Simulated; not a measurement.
# Ni_Mg in MgH2 (P4_2/mnm), charge +1

How does the lattice of MgH2 (P4_2/mnm) respond to Ni_Mg at charge +1, and which states lie at the filling edge? The model is a cell of 72 host atoms with 1 Mg taken out and 1 Ni put in.

Method: plane-wave PAW DFT, PBEsol; relaxation and single points of a defect supercell at fixed charge in a uniform background.

### 1. Starting point

The cell holds 72 atoms: 23 Mg, 48 H and 1 Ni. Its edges and angles: a = 8.954 Å, b = 8.954 Å, c = 9.023 Å, α = 90.0°, β = 90.0°, γ = 90.0°. It derives from MgH2 (space group P4_2/mnm). Nearest the centre at fractional (0.500, 0.500, 0.667): Ni68 at 0.00 Å, H15 at 1.93 Å, H71 at 1.93 Å, H28 at 1.95 Å, H48 at 1.95 Å, H34 at 1.95 Å, H54 at 1.95 Å, Mg62 at 3.01 Å. The cell carries charge +1.

Screening for the image-charge correction: ε∞ = (4.16, 4.16, 4.21), ε0 = (11.89, 11.89, 8.50), from a response run on this crystal (DFPT, PBEsol) at that run's own cell.

The cell's shortest repeat is 9.0 Å.

The run is spin-polarised, with the moment locked to 3 μB.

### 2. Relaxation, PBEsol

Random displacements of about 0.05 Å break the site symmetry at the start, so that the relaxation can reach a distorted minimum if there is one. Forces are taken at one point at (¼, ¼, ¼). The cell holds 1 electron fewer than the neutral one, with a uniform background that keeps it neutral on the whole. The moment is locked at 3 μB to get this spin state; other moments, where tried, are runs of their own.

File qp1_M3.relax/input.yaml:

```yaml
crystal:
  lattice:
    - [8.95437031, 0.0, 0.0]
    - [0.0, 8.95437031, 0.0]
    - [0.0, 0.0, 9.0232221]
  atoms:
    - { symbol: Mg, position: [0.25, 0.25, 0.16666667] }
    - { symbol: Mg, position: [0.0, 0.0, 0.0] }
    - { symbol: H, position: [0.34777188, 0.34777188, 0.0] }
    - { symbol: H, position: [0.40222812, 0.09777188, 0.16666667] }
    - { symbol: H, position: [0.15222812, 0.15222812, 0.0] }
    - { symbol: H, position: [0.09777188, 0.40222812, 0.16666667] }
    - { symbol: Mg, position: [0.25, 0.25, 0.5] }
    - { symbol: Mg, position: [0.0, 0.0, 0.33333333] }
    - { symbol: H, position: [0.34777188, 0.34777188, 0.33333333] }
    - { symbol: H, position: [0.40222812, 0.09777188, 0.5] }
    - { symbol: H, position: [0.15222812, 0.15222812, 0.33333333] }
    - { symbol: H, position: [0.09777188, 0.40222812, 0.5] }
    - { symbol: Mg, position: [0.25, 0.25, 0.83333333] }
    - { symbol: Mg, position: [0.0, 0.0, 0.66666667] }
    - { symbol: H, position: [0.34777188, 0.34777188, 0.66666667] }
    - { symbol: H, position: [0.40222812, 0.09777188, 0.83333333] }
    - { symbol: H, position: [0.15222812, 0.15222812, 0.66666667] }
    - { symbol: H, position: [0.09777188, 0.40222812, 0.83333333] }
    - { symbol: Mg, position: [0.25, 0.75, 0.16666667] }
    - { symbol: Mg, position: [0.0, 0.5, 0.0] }
    - { symbol: H, position: [0.34777188, 0.84777188, 0.0] }
    - { symbol: H, position: [0.40222812, 0.59777188, 0.16666667] }
    - { symbol: H, position: [0.15222812, 0.65222812, 0.0] }
    - { symbol: H, position: [0.09777188, 0.90222812, 0.16666667] }
    - { symbol: Mg, position: [0.25, 0.75, 0.5] }
    - { symbol: Mg, position: [0.0, 0.5, 0.33333333] }
    - { symbol: H, position: [0.34777188, 0.84777188, 0.33333333] }
    - { symbol: H, position: [0.40222812, 0.59777188, 0.5] }
    - { symbol: H, position: [0.15222812, 0.65222812, 0.33333333] }
    - { symbol: H, position: [0.09777188, 0.90222812, 0.5] }
    - { symbol: Mg, position: [0.25, 0.75, 0.83333333] }
    - { symbol: Mg, position: [0.0, 0.5, 0.66666667] }
    - { symbol: H, position: [0.34777188, 0.84777188, 0.66666667] }
    - { symbol: H, position: [0.40222812, 0.59777188, 0.83333333] }
    - { symbol: H, position: [0.15222812, 0.65222812, 0.66666667] }
    - { symbol: H, position: [0.09777188, 0.90222812, 0.83333333] }
    - { symbol: Mg, position: [0.75, 0.25, 0.16666667] }
    - { symbol: Mg, position: [0.5, 0.0, 0.0] }
    - { symbol: H, position: [0.84777188, 0.34777188, 0.0] }
    - { symbol: H, position: [0.90222812, 0.09777188, 0.16666667] }
    - { symbol: H, position: [0.65222812, 0.15222812, 0.0] }
    - { symbol: H, position: [0.59777188, 0.40222812, 0.16666667] }
    - { symbol: Mg, position: [0.75, 0.25, 0.5] }
    - { symbol: Mg, position: [0.5, 0.0, 0.33333333] }
    - { symbol: H, position: [0.84777188, 0.34777188, 0.33333333] }
    - { symbol: H, position: [0.90222812, 0.09777188, 0.5] }
    - { symbol: H, position: [0.65222812, 0.15222812, 0.33333333] }
    - { symbol: H, position: [0.59777188, 0.40222812, 0.5] }
    - { symbol: Mg, position: [0.75, 0.25, 0.83333333] }
    - { symbol: Mg, position: [0.5, 0.0, 0.66666667] }
    - { symbol: H, position: [0.84777188, 0.34777188, 0.66666667] }
    - { symbol: H, position: [0.90222812, 0.09777188, 0.83333333] }
    - { symbol: H, position: [0.65222812, 0.15222812, 0.66666667] }
    - { symbol: H, position: [0.59777188, 0.40222812, 0.83333333] }
    - { symbol: Mg, position: [0.75, 0.75, 0.16666667] }
    - { symbol: Mg, position: [0.5, 0.5, 0.0] }
    - { symbol: H, position: [0.84777188, 0.84777188, 0.0] }
    - { symbol: H, position: [0.90222812, 0.59777188, 0.16666667] }
    - { symbol: H, position: [0.65222812, 0.65222812, 0.0] }
    - { symbol: H, position: [0.59777188, 0.90222812, 0.16666667] }
    - { symbol: Mg, position: [0.75, 0.75, 0.5] }
    - { symbol: Mg, position: [0.5, 0.5, 0.33333333] }
    - { symbol: H, position: [0.84777188, 0.84777188, 0.33333333] }
    - { symbol: H, position: [0.90222812, 0.59777188, 0.5] }
    - { symbol: H, position: [0.65222812, 0.65222812, 0.33333333] }
    - { symbol: H, position: [0.59777188, 0.90222812, 0.5] }
    - { symbol: Mg, position: [0.75, 0.75, 0.83333333] }
    - { symbol: Ni, position: [0.5, 0.5, 0.66666667], spin: 3.0 }
    - { symbol: H, position: [0.84777188, 0.84777188, 0.66666667] }
    - { symbol: H, position: [0.90222812, 0.59777188, 0.83333333] }
    - { symbol: H, position: [0.65222812, 0.65222812, 0.66666667] }
    - { symbol: H, position: [0.59777188, 0.90222812, 0.83333333] }
  host:
    repeats: [2, 2, 3]
    atoms:
      - { symbol: Mg, position: [0.5, 0.5, 0.5] }
      - { symbol: Mg, position: [0.0, 0.0, 0.0] }
      - { symbol: H, position: [0.69554375, 0.69554375, 0.0] }
      - { symbol: H, position: [0.80445625, 0.19554375, 0.5] }
      - { symbol: H, position: [0.30445625, 0.30445625, 0.0] }
      - { symbol: H, position: [0.19554375, 0.80445625, 0.5] }
total_charge: 1
basis:
  ecutwfc: 420
  xc_grid: 2
hamiltonian:
  xc: pbesol
kpoints:
  mp_grid: { grid: [1, 1, 1], shift: [0.25, 0.25, 0.25] }
magnetization:
  spin_polarized: true
  initial_magnetization: 3
  spin_locking: { lock_magnetization: hard }
scf:
  occupations: { method: fixed }
  max_iter: 80
output:
  forces: true
  charged_corrections:
    epsilon: [4.16, 4.16, 4.21]
    static_epsilon: [11.89, 11.89, 8.5]
    defect_position: [0.5, 0.5, 0.666667]
relax:
  f_tol: 0.02
  max_steps: 80
  random_displacement: { amplitude: 0.05, seed: 9598 }
checkpoint:
  write: "../qp1_M3.relax.run"
  compress: false
  write_wavefunctions: true
  write_every: 100000
```

Started as:

```console
$ dft run input.yaml --threads 4 --pin off --max-ram 7536MiB --backend cpu --events-out ev --progress --plain --runs-dir out
```

Numbers of over 12 decimals in the logs are rounded to 6 here.

What it wrote:

```text
[... repeated set-up lines and file paths are left out, and long positions are rounded to six places ...]
Engine: dft, aarch64-unknown-linux-gnu
Pseudopotentials: kind: paw
Pseudopotential: Mg, paw, valence charge 10, recommended cutoff 420 eV (normal), Mg.paw
Pseudopotential: H, paw, valence charge 1, recommended cutoff 420 eV (normal), H.paw
Pseudopotential: Ni, paw, valence charge 18, recommended cutoff 420 eV (normal), Ni.paw
Functional definition: PBEsol
  exchange = pbesol_x
  correlation = pbesol_c
Crystal: 72 atoms, lattice volume = 723.489 Å³
Basis set: ecut = 420 eV, 14111 PW (Γ), exchange–correlation on 120×120×128 points (8 copies of the dense FFT grid, shifted against one another)
Bands: 221, of which v1, the nominal top of the filled ones, is band 148 counted from 1 (147 counted from 0)
Symmetry: 1 space group operations
k-points: 1
Non-local potential: Mg, projectors of the file, l = 0: 3, l = 1: 2, l = 2: 1
Non-local potential: H, projectors of the file, l = 0: 2, l = 1: 1
Non-local potential: Ni, projectors of the file, l = 0: 3, l = 1: 2, l = 2: 3, l = 3: 1
PAW form: soft (Blöchl's): semilocal exchange-correlation on the pseudo side does not see the compensation charge
PAW frozen core: Mg, regenerated for the run's functional, and the local potential with it (the file was generated under x = pbe(κ = 0.804, μ = 0.219515), c = pbe(β = 0.066725))
PAW frozen core: Ni, regenerated for the run's functional, and the local potential with it (the file was generated under x = pbe(κ = 0.804, μ = 0.219515), c = pbe(β = 0.066725))
PAW one-centre angular grid: Mg, 110 points (default); XC on 64 Gauss nodes
PAW one-centre angular grid: H, 110 points (default); XC on 64 Gauss nodes
PAW one-centre angular grid: Ni, 590 points (default); XC on 64 Gauss nodes
Initial density: superposition of atomic densities (chi_scale 0.1, normalization cell, long waves kept (reshape's long-wave potential 0.40 eV rms))
Starting moments: Σ|m| = 3 μB on 1 of 72 sites
Initial wavefunctions: pseudopotential atomic-orbital guess
Functional: x = pbesol(κ = 0.804, μ = 0.123457), c = pbesol(β = 0.046)
SCF iter   1: F=—  HF=-50568.965761 eV  |F-HF|=—  |Δ(HF+E_count)|=         —  Δρ=1.01e-1 (↑6.94e-2 ↓1.01e-1)  dr2=2.37e2  dr2_m=2.13e0  M=3.000 μB ∫|m|=5.799 μB  β_m=0.30  ethr=3.10e-3  ⟨swp⟩=5.0  Hψ=1246  notcnv=0  defer=133
preconditioner: auto → Resta (q_TF=auto, 2.349 Å⁻¹)  ε∞=2.7  [insulator: Δε(μ)=0.071 eV  Ē_g=10.843 eV  n_scr=170 (ndim 8)  ℏωp=14.0 eV  f_vac=0.000  ε∞_Penn≈2.7]
spin=Collinear: Resta preconditioning applied to the charge; magnetization (m = ρ↑ − ρ↓) channel mixes plain (no charge-response kernel on spin).
SCF iter   2: F=—  HF=-50576.110137 eV  |F-HF|=—  |Δ(HF+E_count)|=    7.14e0  Δρ=1.29e-1 (↑3.28e-2 ↓1.29e-1)  dr2=1.41e2  dr2_m=2.01e1  M=3.000 μB ∫|m|=3.026 μB  β_m=0.24  ethr=3.10e-3  ⟨swp⟩=3.5  Hψ=881  notcnv=0  defer=143
SCF iter   3: F=—  HF=-50551.887122 eV  |F-HF|=—  |Δ(HF+E_count)|=    2.42e1  Δρ=7.42e-2 (↑2.38e-2 ↓7.42e-2)  dr2=4.23e1  dr2_m=9.24e0  M=3.000 μB ∫|m|=3.023 μB  β_m=0.19  ethr=3.10e-3  ⟨swp⟩=4.0  Hψ=866  notcnv=0  defer=141
SCF iter   4: F=—  HF=-50549.990717 eV  |F-HF|=—  |Δ(HF+E_count)|=    1.90e0  Δρ=3.73e-2 (↑2.38e-2 ↓3.73e-2)  dr2=2.58e1  dr2_m=7.95e-1  M=3.000 μB ∫|m|=3.134 μB  β_m=0.32  ethr=3.10e-3  ⟨swp⟩=3.5  Hψ=721  notcnv=0  defer=140
SCF iter   5: F=—  HF=-50548.456578 eV  |F-HF|=—  |Δ(HF+E_count)|=    1.53e0  Δρ=4.08e-2 (↑1.83e-2 ↓4.08e-2)  dr2=2.78e1  dr2_m=9.98e-1  M=3.000 μB ∫|m|=3.241 μB  β_m=0.41  ethr=3.10e-3  ⟨swp⟩=2.0  Hψ=472  notcnv=0  defer=139
SCF iter   6: F=—  HF=-50546.937144 eV  |F-HF|=—  |Δ(HF+E_count)|=    1.52e0  Δρ=4.02e-2 (↑1.10e-2 ↓4.02e-2)  dr2=2.08e1  dr2_m=1.44e0  M=3.000 μB ∫|m|=3.244 μB  β_m=0.71  ethr=3.10e-3  ⟨swp⟩=2.0  Hψ=387  notcnv=0  defer=141
SCF iter   7: F=—  HF=-50545.353458 eV  |F-HF|=—  |Δ(HF+E_count)|=    1.58e0  Δρ=1.58e-2 (↑3.34e-3 ↓1.58e-2)  dr2=7.82e-1  dr2_m=5.22e-1  M=3.000 μB ∫|m|=3.172 μB  β_m=0.57  ethr=3.10e-3  ⟨swp⟩=2.0  Hψ=427  notcnv=0  defer=141
SCF iter   8: F=—  HF=-50545.383441 eV  |F-HF|=—  |Δ(HF+E_count)|=   3.00e-2  Δρ=1.57e-2 (↑2.13e-3 ↓1.57e-2)  dr2=1.10e0  dr2_m=4.95e-1  M=3.000 μB ∫|m|=3.165 μB  β_m=0.57  ethr=2.65e-4  ⟨swp⟩=2.0  Hψ=461  notcnv=0  defer=141
SCF iter   9: F=—  HF=-50545.388840 eV  |F-HF|=—  |Δ(HF+E_count)|=   5.40e-3  Δρ=9.33e-3 (↑7.19e-4 ↓9.33e-3)  dr2=8.27e-1  dr2_m=1.29e-1  M=3.000 μB ∫|m|=3.130 μB  β_m=0.43  ethr=2.65e-4  ⟨swp⟩=2.5  Hψ=352  notcnv=0  defer=143
SCF iter  10: F=—  HF=-50545.410512 eV  |F-HF|=—  |Δ(HF+E_count)|=   2.17e-2  Δρ=2.78e-2 (↑5.18e-4 ↓2.78e-2)  dr2=5.83e0  dr2_m=1.24e0  M=3.000 μB ∫|m|=3.140 μB  β_m=0.53  ethr=2.65e-4  ⟨swp⟩=2.0  Hψ=382  notcnv=0  defer=143  recentre
SCF iter  11: F=—  HF=-50545.414090 eV  |F-HF|=—  |Δ(HF+E_count)|=   3.58e-3  Δρ=1.24e-2 (↑3.37e-4 ↓1.24e-2)  dr2=9.99e-1  dr2_m=2.65e-1  M=3.000 μB ∫|m|=3.150 μB  β_m=0.52  ethr=2.65e-4  ⟨swp⟩=3.0  Hψ=348  notcnv=0  defer=142
SCF iter  12: F=—  HF=-50545.405275 eV  |F-HF|=—  |Δ(HF+E_count)|=   8.81e-3  Δρ=1.14e-2 (↑2.90e-4 ↓1.14e-2)  dr2=8.53e-1  dr2_m=2.24e-1  M=3.000 μB ∫|m|=3.148 μB  β_m=0.76  ethr=2.65e-4  ⟨swp⟩=1.0  Hψ=458  notcnv=0  defer=139
SCF iter  13: F=—  HF=-50545.391715 eV  |F-HF|=—  |Δ(HF+E_count)|=   1.36e-2  Δρ=9.19e-3 (↑5.61e-5 ↓9.19e-3)  dr2=5.72e-1  dr2_m=1.41e-1  M=3.000 μB ∫|m|=3.145 μB  β_m=0.78  ethr=2.65e-4  ⟨swp⟩=1.0  Hψ=304  notcnv=0  defer=139
SCF iter  14: F=—  HF=-50545.374869 eV  |F-HF|=—  |Δ(HF+E_count)|=   1.68e-2  Δρ=3.95e-3 (↑6.19e-5 ↓3.95e-3)  dr2=6.13e-2  dr2_m=2.63e-2  M=3.000 μB ∫|m|=3.137 μB  β_m=0.66  ethr=1.94e-4  ⟨swp⟩=2.0  Hψ=331  notcnv=0  defer=139
SCF iter  15: F=-50543.925489 eV  HF=-50545.390750 eV  |F-HF|=1.47e0  |Δ(HF+E_count)|=   1.59e-2  Δρ=1.50e-2 (↑1.53e-4 ↓1.50e-2)  dr2=1.65e0  dr2_m=3.78e-1  M=3.000 μB ∫|m|=3.127 μB  β_m=0.61  ethr=2.08e-5  ⟨swp⟩=2.5  Hψ=552  notcnv=0  defer=143  recentre
SCF iter  16: F=-50545.370854 eV  HF=-50545.376116 eV  |F-HF|=5.26e-3  |Δ(HF+E_count)|=   1.46e-2  Δρ=2.26e-3 (↑1.12e-4 ↓2.26e-3)  dr2=1.26e-2  dr2_m=8.85e-3  M=3.000 μB ∫|m|=3.133 μB  β_m=0.77  ethr=2.08e-5  ⟨swp⟩=2.5  Hψ=410  notcnv=0  defer=142
SCF iter  17: F=-50544.765934 eV  HF=-50545.388645 eV  |F-HF|=6.23e-1  |Δ(HF+E_count)|=   1.25e-2  Δρ=1.01e-2 (↑2.80e-4 ↓1.01e-2)  dr2=7.08e-1  dr2_m=1.76e-1  M=3.000 μB ∫|m|=3.131 μB  β_m=0.50  ethr=4.29e-6  ⟨swp⟩=2.5  Hψ=605  notcnv=0  defer=143  recentre
[...]
SCF iter   4: F=—  HF=-50546.765490 eV  |F-HF|=—  |Δ(HF+E_count)|=   4.42e-3  Δρ=9.53e-4 (↑2.30e-4 ↓9.53e-4)  dr2=7.15e-3  dr2_m=1.45e-3  M=3.000 μB ∫|m|=3.131 μB  β_m=0.07  ethr=8.36e-7  ⟨swp⟩=2.0  Hψ=603  notcnv=0  defer=142
SCF iter   5: F=—  HF=-50546.765319 eV  |F-HF|=—  |Δ(HF+E_count)|=   1.71e-4  Δρ=1.52e-4 (↑6.94e-5 ↓1.52e-4)  dr2=2.16e-4  dr2_m=4.11e-5  M=3.000 μB ∫|m|=3.130 μB  β_m=0.37  ethr=8.36e-7  ⟨swp⟩=1.5  Hψ=305  notcnv=0  defer=139
SCF iter   6: F=—  HF=-50546.765313 eV  |F-HF|=—  |Δ(HF+E_count)|=   5.57e-6  Δρ=3.11e-4 (↑2.38e-5 ↓3.11e-4)  dr2=7.18e-4  dr2_m=1.58e-4  M=3.000 μB ∫|m|=3.130 μB  β_m=0.37  ethr=7.34e-8  ⟨swp⟩=2.0  Hψ=393  notcnv=0  defer=138
SCF iter   7: F=—  HF=-50546.765310 eV  |F-HF|=—  |Δ(HF+E_count)|=   3.19e-6  Δρ=4.47e-5 (↑1.09e-5 ↓4.47e-5)  dr2=1.23e-5  dr2_m=2.95e-6  M=3.000 μB ∫|m|=3.130 μB  β_m=0.49  ethr=7.34e-8  ⟨swp⟩=1.0  Hψ=304  notcnv=0  defer=138
SCF iter   8: F=—  HF=-50546.765340 eV  |F-HF|=—  |Δ(HF+E_count)|=   2.97e-5  Δρ=3.18e-5 (↑1.99e-6 ↓3.18e-5)  dr2=5.72e-6  dr2_m=1.66e-6  M=3.000 μB ∫|m|=3.130 μB  β_m=0.58  ethr=4.18e-9  ⟨swp⟩=1.5  Hψ=326  notcnv=0  defer=138
SCF iter   9: F=—  HF=-50546.765340 eV  |F-HF|=—  |Δ(HF+E_count)|=   9.32e-8  Δρ=2.74e-5 (↑9.89e-7 ↓2.74e-5)  dr2=3.92e-6  dr2_m=1.29e-6  M=3.000 μB ∫|m|=3.130 μB  β_m=0.63  ethr=1.94e-9  ⟨swp⟩=1.0  Hψ=304  notcnv=0  defer=138
SCF iter  10: F=—  HF=-50546.765340 eV  |F-HF|=—  |Δ(HF+E_count)|=   1.48e-7  Δρ=4.73e-5 (↑2.15e-7 ↓4.73e-5)  dr2=1.50e-5  dr2_m=3.71e-6  M=3.000 μB ∫|m|=3.130 μB  β_m=0.65  ethr=1.33e-9  ⟨swp⟩=1.0  Hψ=304  notcnv=0  defer=138  recentre
SCF iter  11: F=—  HF=-50546.765340 eV  |F-HF|=—  |Δ(HF+E_count)|=   8.25e-8  Δρ=1.96e-5 (↑9.70e-7 ↓1.96e-5)  dr2=2.80e-6  dr2_m=6.30e-7  M=3.000 μB ∫|m|=3.130 μB  β_m=0.75  ethr=1.33e-9  ⟨swp⟩=1.5  Hψ=327  notcnv=0  defer=138
SCF iter  12: F=—  HF=-50546.765340 eV  |F-HF|=—  |Δ(HF+E_count)|=   1.98e-8  Δρ=2.22e-5 (↑1.09e-6 ↓2.22e-5)  dr2=3.83e-6  dr2_m=7.53e-7  M=3.000 μB ∫|m|=3.130 μB  β_m=0.65  ethr=9.49e-10  ⟨swp⟩=1.5  Hψ=319  notcnv=0  defer=138
SCF iter  13: F=—  HF=-50546.765340 eV  |F-HF|=—  |Δ(HF+E_count)|=   3.34e-8  Δρ=9.94e-6 (↑5.00e-7 ↓9.94e-6)  dr2=7.68e-7  dr2_m=1.51e-7  M=3.000 μB ∫|m|=3.130 μB  β_m=0.83  ethr=9.49e-10  ⟨swp⟩=1.0  Hψ=304  notcnv=0  defer=138
SCF iter  14: F=-50546.765340 eV  HF=-50546.765340 eV  |F-HF|=5.20e-8  |Δ(HF+E_count)|=   7.67e-9  Δρ=2.67e-6 (↑2.10e-7 ↓2.67e-6)  dr2=5.72e-8  dr2_m=1.04e-8  M=3.000 μB ∫|m|=3.130 μB  ethr=3.39e-11  ⟨swp⟩=2.0  Hψ=999  notcnv=0
SCF 6 converged in 14 iterations: F = -50546.765340 eV  dr2 = 5.72e-8
relax step   6: F+E_penalty+E_count = -50546.76533978 eV  Δ(F+E_penalty+E_count) = -1.974e-3 eV  max|allowed force component| = 6.912e-3 eV/Å  Δτ_max = 0.0106 Å  (14 SCF iters, accepted)
NSCF: frozen V_eff on 1 k-points
the band table was solved once a step of the walk had ended and its energy, with any forces and stress, was formed, with the checks that follow a solve (2142 applications of the Hamiltonian). They found nothing against the state; [...]
SCF converged after 14 iterations
Stability checked in part: among states of this total moment the steps that led to this state did not find it unstable. No probe was made; neither looks for a lower state of another moment (fixed_total_moment; see scf.lower_state_search)
Magnetization: 3.0000 μB (149.0000 up, 146.0000 down)
Absolute magnetization: 3.1300 μB (∫|ρ↑−ρ↓|, with the PAW one-centre terms)
Spin contamination: 0.0085 ħ² per cell (⟨S²⟩ above its minimum at these occupations)
Per-site moments (μB) at R_I (Å): [(0.000921814, 0.793113), (0.00063784, 0.799389), (0.00558328, 0.784788), [... 69 left out ...]
Free energy (F): -50546.765340 eV
Harris-Foulkes:  -50546.765340 eV  (|F-HF|=5.20e-8)
Internal energy: -50546.765340 eV  (E = F + TS)
E sigma→0 (E₀):  -50546.765340 eV
Fermi energy:    2.735280 (↑ 3.439313, ↓ 1.966385) eV
--- Per-component energies (eV) ---
  E_band       = -9123.908053
  E_kinetic    = 2667.693461
  E_local      = -45171.849601  (includes V_loc(G=0)·N_el)
  E_nonlocal   = 2902.416041
  E_hartree    = 16572.557070
  E_xc         = -1163.343586
  E_vxc        = -1511.439986  (∫ρ·V_xc dr)
  E_paw        = -8079.106200  (= ΣΔE_a)
  E_vpaw       = -1155.805692  (= ΣTr[D̂ρ^β])
  E_aug_tail   = -0.058793  (compensation charges beyond the density's cutoff)
  E_ewald      = -18276.624853
  E_core_change = 1.551121  (= ΣΔE_core)
  E_smearing   = -0.000000  (= −TS)
  E_closure    = -0.000000  (closes the sum)
  E_deformation_potential = 10.218182  (in the stress; not in F)
  Σ components = -50546.765340   (vs F -50546.765340, Δ=0.00e0)
--- Forces (eV/Å), atoms counted from 1 ---
  atom   1  Mg    -0.00102611    -0.00002744    -0.00021034
  atom   2  Mg    -0.00172036     0.00078338    -0.00168843
  [... 12 atoms left out ...]
  atom  15  H      0.00264904     0.00430603     0.00082045
  [... 12 atoms left out ...]
  atom  28  H      0.00109962    -0.00448273     0.00618423
  [... 5 atoms left out ...]
  atom  34  H      0.00282490    -0.00362568    -0.00073046
  [... 13 atoms left out ...]
  atom  48  H     -0.00050558     0.00115113     0.00285441
  [... 4 atoms left out ...]
  atom  53  H     -0.00163964     0.00116658    -0.00028317
  atom  54  H      0.00011044     0.00215866    -0.00348555
  [... 1 atom left out ...]
  atom  56  Mg    -0.00238901     0.00348998    -0.00293985
  [... 5 atoms left out ...]
  atom  62  Mg     0.00175741     0.00300339    -0.00167447
  [... 5 atoms left out ...]
  atom  68  Ni    -0.00336450     0.00024836    -0.00363741
  [... 2 atoms left out ...]
  atom  71  H     -0.00448238    -0.00691210     0.00134192
  [... 1 atom left out ...]
  max |Σ_I F_I| component: 2.75e-6 eV/Å
--- Charged-cell corrections in eV (Makov–Payne, q = +1.000 e, ε = [11.890, 11.890, 8.500]) ---
  F (periodic)     = -50546.765340  (uncorrected; the corrections below are reported, never added to it)
  E_corr1          = +0.211756  (monopole, q²α_M/2ε̄L, of the cell on which ε is isotropic)
  F Makov-Payne    = -50546.553584  (F + E_corr1; no measured alignment; for a localised charge, not one spread in a band: unchecked)
  no potential alignment in this run, which stands beside a crystal: run the host's input off dft write-host-input, and read the two finished runs by dft place-levels (neither reads a slab, a wire or a sheet, whose cell leaves a vacuum)
--- Band table (eV) ---
  k-point 0 ↑: bands = ["-100.7848", "-71.3424", "-71.3412", "-71.2643", [... 213 left out ...] "13.0398", "13.0594", "13.1092", "13.1567"]
  k-point 0 ↓: bands = ["-99.2247", "-71.3355", "-71.3343", "-71.2574", [... 213 left out ...] "13.0866", "13.1088", "13.1561", "13.2121"]
--- Relaxed structure (6 steps of the walk, 5 accepted, 0 SCFs on fresh bases) ---
  F+E_penalty+E_count = -50546.76533978 eV   max|allowed force component| = 6.912e-3 eV/Å
  atoms:
    - { symbol: Mg, position: [0.250103, 0.250892, 0.166068] }
    - { symbol: Mg, position: [0.000169, 0.000327, -0.001178] }
    [... 12 atoms left out ...]
    - { symbol: H, position: [0.366588, 0.366843, 0.665990] }
    [... 12 atoms left out ...]
    - { symbol: H, position: [0.414110, 0.592834, 0.527423] }
    [... 5 atoms left out ...]
    - { symbol: H, position: [0.413876, 0.592636, 0.804920] }
    [... 13 atoms left out ...]
    - { symbol: H, position: [0.585862, 0.407297, 0.527105] }
    [... 4 atoms left out ...]
    - { symbol: H, position: [0.657485, 0.144244, 0.666139] }
    - { symbol: H, position: [0.585610, 0.407048, 0.805439] }
    [... 1 atom left out ...]
    - { symbol: Mg, position: [0.499861, 0.500019, -0.007186] }
    [... 5 atoms left out ...]
    - { symbol: Mg, position: [0.499818, 0.500124, 0.339737] }
    [... 5 atoms left out ...]
    - { symbol: Ni, position: [0.500296, 0.499967, 0.666262] }
    [... 2 atoms left out ...]
    - { symbol: H, position: [0.633686, 0.633283, 0.666461] }
    [... 1 atom left out ...]
```

The job ended after 4.7 min (4 threads of Arm Neoverse N1, shared host; peak memory 1.9 GiB).

(Continued in part 2 of 2.)

[Logs are printed without paths, hosts, clocks, repeated set-up lines and the standing remarks that a program may print on its own settings, such as how far it seeks lower states.]

[Hosts, paths, dates, database ids (printed as entryN), source tags and the programs' standing remarks are cut or masked in the printed files.]

[A defect's name tells the site on which it was built; relaxed atoms can leave that site.]

[For some hosts the program warned that the k-mesh of the response run may be too coarse for force constants and the static dielectric constant; such warnings are not shown here.]
